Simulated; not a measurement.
# Aluminum: B_T against temperature, fitted and tested on a withheld row

System: Aluminum, 1 Al in the cell, space group Fm-3m. Cell as run: a = 2.823, b = 2.823, c = 2.823 Å, angles 60.0, 60.0, 60.0°, 1 atoms. From the study “Al (Aluminum, Fm-3m): thermal expansion from first principles”.

Method: DFT r2SCAN, scalar-relativistic, plane waves, PAW. Settings shared by all rows: cutoff 580 eV, 20×20×20 k-mesh, Methfessel-Paxton occupations, smearing width 0.2 eV, menu sort level, 4×4×4 q-mesh. The program's warnings: thermal expansion settings. C_P at room temperature is 94 % of the classical 3R an atom; C_V is 91 %, and the rest is expansion work. In this metal the study includes the electrons' free energy, which adds a term that grows with temperature, so the heat capacities need not level off at 3R.

Quasi-harmonic; a, b, c are the run's own cell vectors.

Results; the value marked ? is withheld:

```csv
temperature (K),B_T (GPa)
0,90.23
50,90.15
100,89.48
150,88.36
200,87.06
250,85.69
298.15,84.33
300,84.27
350,82.82
400,81.35
450,79.85
500,78.32
550,76.78
600,75.21
650,?
700,72.00
750,70.36
800,68.70
850,67.01
```

**Question.** Choose a law, fit it, and give the withheld B_T (temperature = 650 K).

**Law.** Once most modes are excited, both the growth of the volume and the vibrations' own part of the curvature go almost in proportion to T, so B_T is close to a straight line. Only rows from 300 K up are used. In symbols, B_T = c0 + c1 τ, τ = T/100 K, with B_T in GPa.

**Fit.** Least squares on 11 rows: the means are 5.68182 for τ and 76.0609 for the value; the sums about the means are Sxx = 35.1364 and Sxy = -110.367. So c1 = Sxy/Sxx = -3.1411 and c0 = 76.0609 − c1 × 5.68182 = 93.9081.

```csv
temperature (K),τ,computed,fit,computed − fit
300,3,84.27,84.485,-0.215
350,3.5,82.82,82.914,-0.094
400,4,81.35,81.344,0.006
450,4.5,79.85,79.773,0.077
500,5,78.32,78.203,0.117
550,5.5,76.78,76.632,0.148
600,6,75.21,75.062,0.148
700,7,72.00,71.920,0.080
750,7.5,70.36,70.350,0.010
800,8,68.70,68.779,-0.079
850,8.5,67.01,67.209,-0.199
```

The modulus falls by 3.14 GPa for each 100 K, 3.7 % of its value at 300 K.

**Prediction.** At temperature = 650 K, τ = 6.5, so the law predicts 73.491 GPa. The computed value is 73.62 GPa, 0.129 above the prediction (0.2 % of it). The row lies between fitted rows, so this is an interpolation. The miss is about equal to the rms residual of the fit, 0.125.

The run (DFPT phonons and thermal expansion, r2SCAN, Al, 1 atom, k-mesh 20×20×20, cutoff 580 eV, q-mesh 4×4×4) took 15 min on 4 threads of Intel Xeon Platinum 8559C (Emerald Rapids), shared host.

[Logs are printed without paths, hosts, clocks, repeated set-up lines and the standing remarks that a program may print on its own settings, such as how far it seeks lower states.]

[Hosts, paths, dates, database ids (printed as entryN), source tags and the programs' standing remarks are cut or masked in the printed files.]

[A step with changed settings may run another functional than the one named; its input shows which.]

[Pressures of single members of a volume series are the stress at the run's cutoff; with an incomplete basis they can lie off −dE/dV of the same runs, and they are not shown converged.]
